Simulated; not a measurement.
# ZnH2O2 (model structure): what the settings do to the optical spectrum

Aim: to see which settings the spectrum of ZnH2O2 (model structure) depends on, and what each costs. The structure is a model built here, which may or may not match a known phase.

Main program and level: unnamed code; DFT, PBE, plane-wave PAW, default files, scalar-relativistic, independent-particle optical response without local fields.

Most raw output is cut from this account.

### Step 1. The starting structure

The cell holds 5 atoms: 1 Zn, 2 O and 2 H. Cell: a = 3.310 Å, b = 3.310 Å, c = 31.651 Å, α = 90.0°, β = 90.0°, γ = 120.0°. All Cd replaced by Zn in a single layer of CdH2O2. Vacuum lies along c. The height across the vacuum is the one that the program set for its solve, not the one typed.

As a file:

```cif
data_structure
_symmetry_space_group_name_H-M 'P 1'
_symmetry_Int_Tables_number 1
_cell_length_a 3.3096
_cell_length_b 3.3096
_cell_length_c 31.6510
_cell_angle_alpha 90.000
_cell_angle_beta 90.000
_cell_angle_gamma 120.000
_cell_volume 300.24
loop_
_atom_site_label
_atom_site_type_symbol
_atom_site_fract_x
_atom_site_fract_y
_atom_site_fract_z
_atom_site_occupancy
Zn1 Zn 0.33333 0.66667 0.31863 1
O2 O 0.00000 0.00000 0.35186 1
O3 O 0.66667 0.33333 0.28540 1
H4 H 0.00000 0.00000 0.38064 1
H5 H 0.66667 0.33333 0.25662 1
```

### Step 2. Relaxation

The structure was built or cut out here, so it is relaxed before any spectrum is computed.

This step: DFT, PBE, plane-wave PAW, default files, scalar-relativistic, relaxation.

File input.yaml:

```yaml
crystal:
  lattice:
    - [3.30958687, 0.0, 0.0]
    - [-1.65479343, 2.8661863, 0.0]
    - [0.0, 0.0, 20.16976015]
  atoms:
    - { symbol: Zn, position: [0.33333333, 0.66666667, 0.5] }
    - { symbol: O, position: [0.0, 0.0, 0.55214656] }
    - { symbol: O, position: [0.66666667, 0.33333333, 0.44785344] }
    - { symbol: H, position: [0.0, 0.0, 0.59731143] }
    - { symbol: H, position: [0.66666667, 0.33333333, 0.40268857] }
  periodic: [true, true, false]
kpoints:
  mp_grid: { grid: [9, 9, 1] }
scf:
  occupations: { method: fermi_dirac, width: 0.05 }
hamiltonian:
  xc: pbe
  pseudopotentials: { kind: paw }
output:
  forces: true
  stress: true
relax:
  f_tol: 0.02
  max_steps: 50
  cell: {}
```

On the command line:

```sh
$ dft run input.yaml --threads 4 --pin off --max-ram 8192MiB --backend cpu --events-out ev --progress --plain --runs-dir out
```

Elapsed: 3.6 s, on 4 threads of AMD EPYC 9R45, shared host; peak memory 0.63 GiB; 12 s of CPU time.

With the open boundary the program solves in a cell lengthened to 31.7 Å along the normal; volumes below are of that cell.

Relaxation path:

| step | energy less that of the first step (eV) | largest force component (eV/Å) | volume (Å³) |
| --- | --- | --- | --- |
| 1 | 0.0000 | 3.7974 | 300.24 |
| 2 | -0.2088 | 0.7931 | 295.12 |
| 3 | -0.2301 | 0.0733 | 290.01 |
| 4 | -0.2321 | 0.0202 | 288.33 |
| 5 | -0.2323 | 0.0055 | 288.17 |
| 6* | -0.2244 | 0.0040 | 288.17 |
| 7 | -0.2252 | 0.0009 | 287.37 |
| 8* | -0.2246 | 0.0010 | 287.37 |

Relaxation steps marked * repeat the geometry before them on a plane-wave basis chosen anew for their cell, so energy and pressure can jump there.

The run keeps the 12 symmetry operations that it works with, so distortions that break them were not tested.

| cell as run | before | after | change |
| --- | --- | --- | --- |
| a (Å) | 3.310 | 3.238 | -2.2 % |
| b (Å) | 3.310 | 3.238 | -2.2 % |

The atoms that moved most (Å, along periodic axes as changes of fractional coordinates times the final cell, across vacuum about the mean position):

| atom | dx | dy | dz | length |
| --- | --- | --- | --- | --- |
| H4 | 0.000 | 0.000 | 0.032 | 0.032 |
| H5 | 0.000 | 0.000 | -0.032 | 0.032 |
| O3 | 0.000 | 0.000 | 0.024 | 0.024 |
| O2 | 0.000 | 0.000 | -0.024 | 0.024 |

The relaxed structure:

```xyz
5
Lattice="3.2379 0.0000 0.0000 -1.6189 2.8041 0.0000 0.0000 0.0000 31.6510" Properties=species:S:1:pos:R:3
Zn    0.0000    1.8694   10.0849
O     0.0000    0.0000   11.1126
O     1.6189    0.9347    9.0572
H     0.0000    0.0000   12.0797
H     1.6189    0.9347    8.0900
```

The relaxation ends with a largest force component of 0.0010 eV/Å.

### Step 3. Spectrum

The spectrum is a sum over vertical transitions between filled and empty bands at the fixed density, so many empty bands are needed.

This step: DFT, PBE, plane-wave PAW, default files, scalar-relativistic, independent-particle optical response without local fields.

File input.yaml:

```yaml
crystal:
  lattice:
    - [3.2378661932, -2.8e-09, 0.0]
    - [-1.6189330942, 2.8040743788, 0.0]
    - [0.0, 0.0, 18.99]
  atoms:
    - { symbol: Zn, position: [0.3333333333, 0.6666666667, 0.5] }
    - { symbol: O, position: [0.0, 0.0, 0.5541188449] }
    - { symbol: O, position: [0.6666666667, 0.3333333333, 0.4458811551] }
    - { symbol: H, position: [0.0, 0.0, 0.6050465996] }
    - { symbol: H, position: [0.6666666667, 0.3333333333, 0.3949534004] }
kpoints:
  mp_grid: { grid: [9, 9, 1] }
scf:
  occupations: { method: fixed }
hamiltonian:
  xc: pbe
  pseudopotentials: { kind: paw }
output:
  optics:
    e_range: [0, 20]
    de: 0.05
    sigma: 0.05
    nscf_kmesh: { grid: [15, 15, 1] }
    bands: { spectra_wanted_up_to: 20 }
```

Run time: 6.2 s. Hardware: 4 threads; peak memory 1.1 GiB.

This step gave:

| Property | Result |
| --- | --- |
| static polarisability along x | 0.9401 Å |
| onset (0.5 % absorbance, or the direct gap if higher) | 3.114 eV |
| strongest absorbance peak | 14.24 eV |
| peak absorbance | 12.01 % |
| least direct gap on the mesh | 2.366 eV |
| bands summed | 68 |
| spectra valid up to | 25.94 eV |
| program's estimate of the k-sum error in Im epsilon | 0.05 % |
| electrons in the f-sum | 10.67 |

The absorbance of the free sheet, E ∥ x or y has structure finer than the step of the table below, so its rows give means over 0.5 eV, whole bins alone (the curve runs from 0 to 20 eV). Peaks (eV: height): 9.25: 6.52, 10.85: 6.45, 14.25: 12.0, 14.90: 11.3, 16.75: 6.47, 18.50: 5.46, 19.35: 5.39.

Table of absorbance of the free sheet, E ∥ x or y by photon energy; means over each step:

photon energy (eV), absorbance of the free sheet, E ∥ x or y (%) and a bar:
```
      2.0        0.0 
      2.5        0.1 
      3.0        0.4 #
      3.5        1.9 ######
      4.0        1.6 #####
      4.5        1.2 ####
      5.0        1.3 ####
      5.5        1.5 #####
      6.0        1.7 ######
      6.5        2.5 ########
      7.0        3.0 ##########
      7.5        3.1 ##########
      8.0        3.5 ############
      8.5        5.0 #################
      9.0        5.9 ####################
      9.5        6.0 ####################
     10.0        5.6 ###################
     10.5        5.2 #################
     11.0        5.9 ####################
     11.5        5.3 ##################
     12.0        4.9 #################
     12.5        6.1 #####################
     13.0        6.2 #####################
     13.5        7.3 #########################
     14.0        8.7 #############################
     14.5        8.9 ##############################
     15.0        8.0 ###########################
     15.5        6.2 #####################
     16.0        5.6 ###################
     16.5        5.8 ####################
     17.0        5.3 ##################
     17.5        4.2 ##############
     18.0        4.8 ################
     18.5        5.0 #################
     19.0        4.2 ##############
     19.5        4.5 ###############
```

### Step 4. Sum at the mesh points, 13×13×1

How good is the plain sum over mesh points?

input.yaml: that of step 3 with these lines changed.

```diff
@@ -23,3 +23,4 @@
     sigma: 0.05
-    nscf_kmesh: { grid: [15, 15, 1] }
+    nscf_kmesh: { grid: [13, 13, 1] }
+    kdotp_interpolation: "off"
     bands: { spectra_wanted_up_to: 20 }
```

Elapsed: 2.8 s, on 4 threads; peak memory 0.56 GiB; 9.7 s of CPU time.

This step gave:

* static polarisability along x: 0.9400 Å
* spectra valid up to: 25.95 eV
* electrons in the f-sum: 10.66

The sum runs over mesh points 0.17 Å⁻¹ apart with no interpolation, so peaks are partly noise of the mesh and static values carry its error.

The absorbance of the free sheet has structure finer than the step of the table below, so its rows give means over 0.5 eV, whole bins alone (the curve runs from 0 to 20 eV). Peaks (eV: height): base run 9.25: 6.52, 10.85: 6.45, 14.25: 12.0, 14.90: 11.3, 16.75: 6.47, 18.50: 5.46, 19.35: 5.39; sum at the mesh points, 13×13×1 12.55: 8.63, 13.10: 9.38, 13.70: 8.69, 14.25: 12.7, 14.60: 9.35, 14.95: 9.81, 15.30: 9.19.

The runs together. Table of absorbance of the free sheet by photon energy; means over each step:

| photon energy (eV) | base run (%) | sum at the mesh points, 13×13×1 (%) |
| --- | --- | --- |
| 2.0 | 0 | 0 |
| 2.5 | 0.0812 | 0.105 |
| 3.0 | 0.399 | 0.419 |
| 3.5 | 1.91 | 1.93 |
| 4.0 | 1.56 | 1.56 |
| 4.5 | 1.19 | 1.04 |
| 5.0 | 1.32 | 1.43 |
| 5.5 | 1.48 | 1.37 |
| 6.0 | 1.71 | 1.80 |
| 6.5 | 2.50 | 2.54 |
| 7.0 | 2.97 | 2.71 |
| 7.5 | 3.10 | 3.58 |
| 8.0 | 3.52 | 3.10 |
| 8.5 | 5.03 | 5.02 |
| 9.0 | 5.93 | 5.66 |
| 9.5 | 5.95 | 6.32 |
| 10.0 | 5.62 | 5.46 |
| 10.5 | 5.16 | 5.66 |
| 11.0 | 5.88 | 5.20 |
| 11.5 | 5.33 | 5.61 |
| 12.0 | 4.88 | 4.71 |
| 12.5 | 6.09 | 5.59 |
| 13.0 | 6.24 | 6.83 |
| 13.5 | 7.26 | 7.13 |
| 14.0 | 8.67 | 8.48 |
| 14.5 | 8.86 | 9.02 |
| 15.0 | 7.96 | 7.68 |
| 15.5 | 6.21 | 6.37 |
| 16.0 | 5.65 | 5.56 |
| 16.5 | 5.80 | 5.91 |
| 17.0 | 5.33 | 5.16 |
| 17.5 | 4.19 | 4.17 |
| 18.0 | 4.76 | 5.06 |
| 18.5 | 4.99 | 4.76 |
| 19.0 | 4.21 | 3.79 |
| 19.5 | 4.51 | 4.96 |

The static polarisability stays at 0.940 Å and the least direct gap stays at 2.37 eV, in 44 % of the base run's time.

### Step 5. A changed input

In this try the input is made faulty on purpose, to show what that does.

input.yaml: that of step 4 with these lines changed.

```diff
@@ -15,2 +15,3 @@
   occupations: { method: fixed }
+  max_iter: 60
 hamiltonian:
@@ -23,4 +24,4 @@
     sigma: 0.05
-    nscf_kmesh: { grid: [13, 13, 1] }
+    nscf_kmesh: { grid: [1, 1, 1] }
+    bands: { spectra_wanted_up_to: 20 }
     kdotp_interpolation: "off"
-    bands: { spectra_wanted_up_to: 20 }
```

The job ended after 1.3 s (4 threads; peak memory 0.47 GiB; 4 s of CPU time).

The run finished. A setting was moved off its sound value on purpose, so it serves as a test and not as the result.

The fault put into the input: one k-point with the interpolation off (output.optics.kdotp_interpolation = "off" and output.optics.nscf_kmesh.grid = [1, 1, 1]).

The cure is to go back to the base run's input.

The static polarisability goes from 0.940 to 4.52 Å and the least direct gap stays at 2.37 eV, in 20 % of the base run's time.

The runs together. Absorbance of the free sheet against photon energy; read off at these points:

| photon energy (eV) | sound run (%) | this run (%) |
| --- | --- | --- |
| 2.0 | 0 | 0 |
| 3.0 | 0.265 | 0.0593 |
| 4.0 | 1.55 | 0 |
| 5.0 | 1.18 | 37.4 |
| 6.0 | 1.40 | 2.87 |
| 6.8 | 2.16 | 15.0 |
| 7.0 | 3.28 | 0.285 |
| 8.0 | 3.63 | 25.3 |
| 9.0 | 5.82 | 0 |
| 9.2 | 6.50 | - |
| 10.0 | 5.54 | - |
| 11.0 | 5.99 | - |
| 12.0 | 4.93 | - |
| 12.5 | 6.97 | - |
| 13.0 | 6.03 | - |
| 14.0 | 7.62 | - |
| 14.2 | 11.7 | - |
| 15.0 | 7.61 | - |
| 16.0 | 5.34 | - |
| 16.8 | 6.34 | - |
| 17.0 | 5.56 | - |
| 18.0 | 4.74 | - |
| 19.0 | 4.07 | - |
| 20.0 | 3.75 | - |

### Step 6. Line width, 0.3 eV

Only the lines' width or shape changes, not the transitions.

input.yaml: that of step 5 with these lines changed.

```diff
@@ -15,3 +15,2 @@
   occupations: { method: fixed }
-  max_iter: 60
 hamiltonian:
@@ -23,5 +22,4 @@
     de: 0.05
-    sigma: 0.05
-    nscf_kmesh: { grid: [1, 1, 1] }
+    sigma: 0.3
+    nscf_kmesh: { grid: [15, 15, 1] }
     bands: { spectra_wanted_up_to: 20 }
-    kdotp_interpolation: "off"
```

It took 4.9 s on 4 threads; peak memory 0.96 GiB; 18 s of CPU time.

Read-outs, printed or worked out from the files:

- static polarisability along x: 0.9410 Å
- onset (0.5 % absorbance, or the direct gap if higher): 3.012 eV
- strongest absorbance peak: 14.28 eV
- peak absorbance: 9.615 %
- bands summed: 71
- spectra valid up to: 26.00 eV
- program's estimate of the k-sum error in Im epsilon: 1 %
- electrons in the f-sum: 10.90

The absorbance of the free sheet has structure finer than the step of the table below, so its rows give means over 0.5 eV, whole bins alone (the curve runs from 0 to 20 eV). Peaks (eV: height): base run 9.25: 6.52, 10.85: 6.45, 14.25: 12.0, 14.90: 11.3, 16.75: 6.47, 18.50: 5.46, 19.35: 5.39; line width, 0.3 eV 9.30: 6.18, 14.30: 9.61.

The runs together. Absorbance of the free sheet against photon energy; means over each step:

| photon energy (eV) | base run (%) | line width, 0.3 eV (%) |
| --- | --- | --- |
| 1.5 | 0 | 0 |
| 2.0 | 0 | 0.00479 |
| 2.5 | 0.0812 | 0.0932 |
| 3.0 | 0.399 | 0.548 |
| 3.5 | 1.91 | 1.67 |
| 4.0 | 1.56 | 1.58 |
| 4.5 | 1.19 | 1.22 |
| 5.0 | 1.32 | 1.32 |
| 5.5 | 1.48 | 1.49 |
| 6.0 | 1.71 | 1.78 |
| 6.5 | 2.50 | 2.46 |
| 7.0 | 2.97 | 2.92 |
| 7.5 | 3.10 | 3.13 |
| 8.0 | 3.52 | 3.64 |
| 8.5 | 5.03 | 4.95 |
| 9.0 | 5.93 | 5.86 |
| 9.5 | 5.95 | 5.93 |
| 10.0 | 5.62 | 5.57 |
| 10.5 | 5.16 | 5.39 |
| 11.0 | 5.88 | 5.67 |
| 11.5 | 5.33 | 5.30 |
| 12.0 | 4.88 | 5.05 |
| 12.5 | 6.09 | 5.97 |
| 13.0 | 6.24 | 6.36 |
| 13.5 | 7.26 | 7.21 |
| 14.0 | 8.67 | 8.65 |
| 14.5 | 8.86 | 9.09 |
| 15.0 | 7.96 | 7.75 |
| 15.5 | 6.21 | 6.19 |
| 16.0 | 5.65 | 5.76 |
| 16.5 | 5.80 | 5.79 |
| 17.0 | 5.33 | 5.21 |
| 17.5 | 4.19 | 4.36 |
| 18.0 | 4.76 | 4.72 |
| 18.5 | 4.99 | 4.84 |
| 19.0 | 4.21 | 4.40 |
| 19.5 | 4.51 | 4.41 |

The static polarisability hardly moves (0.9401 to 0.9410 Å), the least direct gap stays at 2.37 eV, the onset goes from 3.11 to 3.01 eV and the strongest peak goes from 14.2 to 14.3 eV, in 78 % of the base run's time.

### Step 7. Open boundary along the normal

Images of the sheet along the normal can still act on each other, so their distance or their coupling is changed.

input.yaml: that of step 6 with these lines changed.

```diff
@@ -11,2 +11,3 @@
     - { symbol: H, position: [0.6666666667, 0.3333333333, 0.3949534004] }
+  periodic: [true, true, false]
 kpoints:
@@ -22,3 +23,3 @@
     de: 0.05
-    sigma: 0.3
+    sigma: 0.05
     nscf_kmesh: { grid: [15, 15, 1] }
```

The job ended after 12 s (4 threads; peak memory 1.4 GiB; 46 s of CPU time).

Read-outs, printed or worked out from the files:

- static polarisability along x: 0.9401 Å
- onset (0.5 % absorbance, or the direct gap if higher): 3.109 eV
- strongest absorbance peak: 14.24 eV
- peak absorbance: 11.60 %
- least direct gap on the mesh: 2.368 eV
- bands summed: 97
- spectra valid up to: 26.37 eV
- program's estimate of the k-sum error in Im epsilon: 0.05 %
- electrons in the f-sum: 10.59

The absorbance of the free sheet has structure finer than the step of the table below, so its rows give means over 0.5 eV, whole bins alone (the curve runs from 0 to 20 eV). Peaks (eV: height): base run 9.25: 6.52, 10.85: 6.45, 14.25: 12.0, 14.90: 11.3, 16.75: 6.47, 18.50: 5.46, 19.35: 5.39; open boundary along the normal 9.25: 6.45, 11.05: 6.84, 12.35: 6.75, 13.65: 9.41, 14.25: 11.6, 14.80: 9.75, 15.55: 6.74.

The runs together. The absorbance of the free sheet by photon energy; means over each step:

| photon energy (eV) | base run (%) | open boundary along the normal (%) |
| --- | --- | --- |
| 2.0 | 0 | 0 |
| 2.5 | 0.0812 | 0.0805 |
| 3.0 | 0.399 | 0.402 |
| 3.5 | 1.91 | 1.90 |
| 4.0 | 1.56 | 1.57 |
| 4.5 | 1.19 | 1.25 |
| 5.0 | 1.32 | 1.22 |
| 5.5 | 1.48 | 1.43 |
| 6.0 | 1.71 | 1.88 |
| 6.5 | 2.50 | 2.63 |
| 7.0 | 2.97 | 2.42 |
| 7.5 | 3.10 | 3.31 |
| 8.0 | 3.52 | 3.86 |
| 8.5 | 5.03 | 4.89 |
| 9.0 | 5.93 | 5.83 |
| 9.5 | 5.95 | 6.08 |
| 10.0 | 5.62 | 5.46 |
| 10.5 | 5.16 | 5.33 |
| 11.0 | 5.88 | 5.78 |
| 11.5 | 5.33 | 5.39 |
| 12.0 | 4.88 | 5.08 |
| 12.5 | 6.09 | 5.70 |
| 13.0 | 6.24 | 6.14 |
| 13.5 | 7.26 | 7.50 |
| 14.0 | 8.67 | 8.84 |
| 14.5 | 8.86 | 8.85 |
| 15.0 | 7.96 | 7.94 |
| 15.5 | 6.21 | 6.06 |
| 16.0 | 5.65 | 5.70 |
| 16.5 | 5.80 | 5.88 |
| 17.0 | 5.33 | 5.11 |
| 17.5 | 4.19 | 4.35 |
| 18.0 | 4.76 | 4.71 |
| 18.5 | 4.99 | 5.08 |
| 19.0 | 4.21 | 4.12 |
| 19.5 | 4.51 | 4.55 |

The static polarisability stays at 0.940 Å, the least direct gap stays at 2.37 eV, the onset stays at 3.11 eV and the strongest peak stays at 14.2 eV, at 1.9 times the base run's time.

### Step 8. Settings drawn wide

A setting or two is moved away from the usual value to see whether the spectrum cares.

input.yaml: that of step 7 with these lines changed.

```diff
@@ -11,3 +11,2 @@
     - { symbol: H, position: [0.6666666667, 0.3333333333, 0.3949534004] }
-  periodic: [true, true, false]
 kpoints:
@@ -18,3 +17,3 @@
   xc: pbe
-  pseudopotentials: { kind: paw }
+  pseudopotentials: { kind: paw_fr }
 output:
@@ -26 +25,5 @@
     bands: { spectra_wanted_up_to: 20 }
+magnetization:
+  noncollinear: true
+  spin_orbit: true
+accuracy: medium
```

Elapsed: 49 s, on 4 threads; peak memory 2.1 GiB; 3.1 min of CPU time.

This step gave:

```
static polarisability along x                         : 0.9403 Å
onset (0.5 % absorbance, or the direct gap if higher) : 3.112 eV
strongest absorbance peak                             : 14.26 eV
peak absorbance                                       : 12.38 %
least direct gap on the mesh                          : 2.349 eV
bands summed                                          : 135
spectra valid up to                                   : 25.93 eV
electrons in the f-sum                                : 10.61
```

The absorbance of the free sheet has structure finer than the step of the table below, so its rows give means over 0.5 eV, whole bins alone (the curve runs from 0 to 20 eV). Peaks (eV: height): base run 9.25: 6.52, 10.85: 6.45, 14.25: 12.0, 14.90: 11.3, 16.75: 6.47, 18.50: 5.46, 19.35: 5.39; settings drawn wide 9.25: 6.51, 10.85: 6.47, 14.25: 12.3, 14.90: 11.3, 18.50: 5.45, 19.35: 5.34.

The runs together. The absorbance of the free sheet by photon energy; means over each step:

| photon energy (eV) | base run (%) | settings drawn wide (%) |
| --- | --- | --- |
| 2.0 | 0 | 0 |
| 2.5 | 0.0812 | 0.0819 |
| 3.0 | 0.399 | 0.402 |
| 3.5 | 1.91 | 1.91 |
| 4.0 | 1.56 | 1.56 |
| 4.5 | 1.19 | 1.19 |
| 5.0 | 1.32 | 1.32 |
| 5.5 | 1.48 | 1.48 |
| 6.0 | 1.71 | 1.71 |
| 6.5 | 2.50 | 2.50 |
| 7.0 | 2.97 | 2.97 |
| 7.5 | 3.10 | 3.10 |
| 8.0 | 3.52 | 3.52 |
| 8.5 | 5.03 | 5.03 |
| 9.0 | 5.93 | 5.94 |
| 9.5 | 5.95 | 5.94 |
| 10.0 | 5.62 | 5.62 |
| 10.5 | 5.16 | 5.18 |
| 11.0 | 5.88 | 5.90 |
| 11.5 | 5.33 | 5.29 |
| 12.0 | 4.88 | 4.88 |
| 12.5 | 6.09 | 6.12 |
| 13.0 | 6.24 | 6.25 |
| 13.5 | 7.26 | 7.24 |
| 14.0 | 8.67 | 8.60 |
| 14.5 | 8.86 | 8.95 |
| 15.0 | 7.96 | 7.93 |
| 15.5 | 6.21 | 6.24 |
| 16.0 | 5.65 | 5.66 |
| 16.5 | 5.80 | 5.79 |
| 17.0 | 5.33 | 5.31 |
| 17.5 | 4.19 | 4.22 |
| 18.0 | 4.76 | 4.74 |
| 18.5 | 4.99 | 4.96 |
| 19.0 | 4.21 | 4.22 |
| 19.5 | 4.51 | 4.54 |

The static polarisability stays at 0.940 Å, the least direct gap goes from 2.37 to 2.35 eV, the onset stays at 3.11 eV and the strongest peak hardly moves (14.24 to 14.26 eV), at 7.8 times the base run's time.

### Step 9. Runs side by side

Missteps, static runs and runs along another axis are left out of this table.

Times are for 4 threads of AMD EPYC 9R45, shared host. The series side by side:

| no. | run | least direct gap on the mesh (eV) | static polarisability along x (Å) | time | memory (GiB) |
| --- | --- | --- | --- | --- | --- |
| 1 | spectrum | 2.366 | 0.9401 | 6.2 s | 1.1 |
| 2 | sum at the mesh points, 13×13×1 (k not converged) | 2.366 | 0.9400 | 2.8 s | 0.56 |
| 3 | line width, 0.3 eV | 2.366 | 0.9410 | 4.9 s | 0.96 |
| 4 | open boundary along the normal | 2.368 | 0.9401 | 12 s | 1.4 |
| 5 | settings drawn wide | 2.349 | 0.9403 | 49 s | 2.1 |

### Step 10. Outcome

```
static polarisability along x                         : 0.940 Å
onset (0.5 % absorbance, or the direct gap if higher) : 3.11 eV
strongest absorbance peak                             : 14.2 eV
peak absorbance                                       : 12.0 %
```

The static polarisability changes by under 1 % in “line width, 0.3 eV”, “settings drawn wide”, “sum at the mesh points, 13×13×1” and “open boundary along the normal”. The absorbance passes 0.5 % only at 3.11 eV, 0.75 eV above the least direct gap: the lowest transitions are weak or forbidden for this polarisation, or few states take part. Excitons and phonon-assisted transitions are missing, and so are local fields; PBE gaps are as a rule too small, which pulls the onset down and the polarisability up. In the base run ε includes the program's bounded estimate of what the bands above those summed add. In the base run the cell is 19.0 Å high, and the in-plane polarisability is (ε − 1) times that height over 4π; a run in another cell uses its own height.

[Logs are printed without paths, hosts, clocks, repeated set-up lines and the standing remarks that a program may print on its own settings, such as how far it seeks lower states.]

[Hosts, paths, dates, database ids (printed as entryN), source tags and the programs' standing remarks are cut or masked in the printed files.]
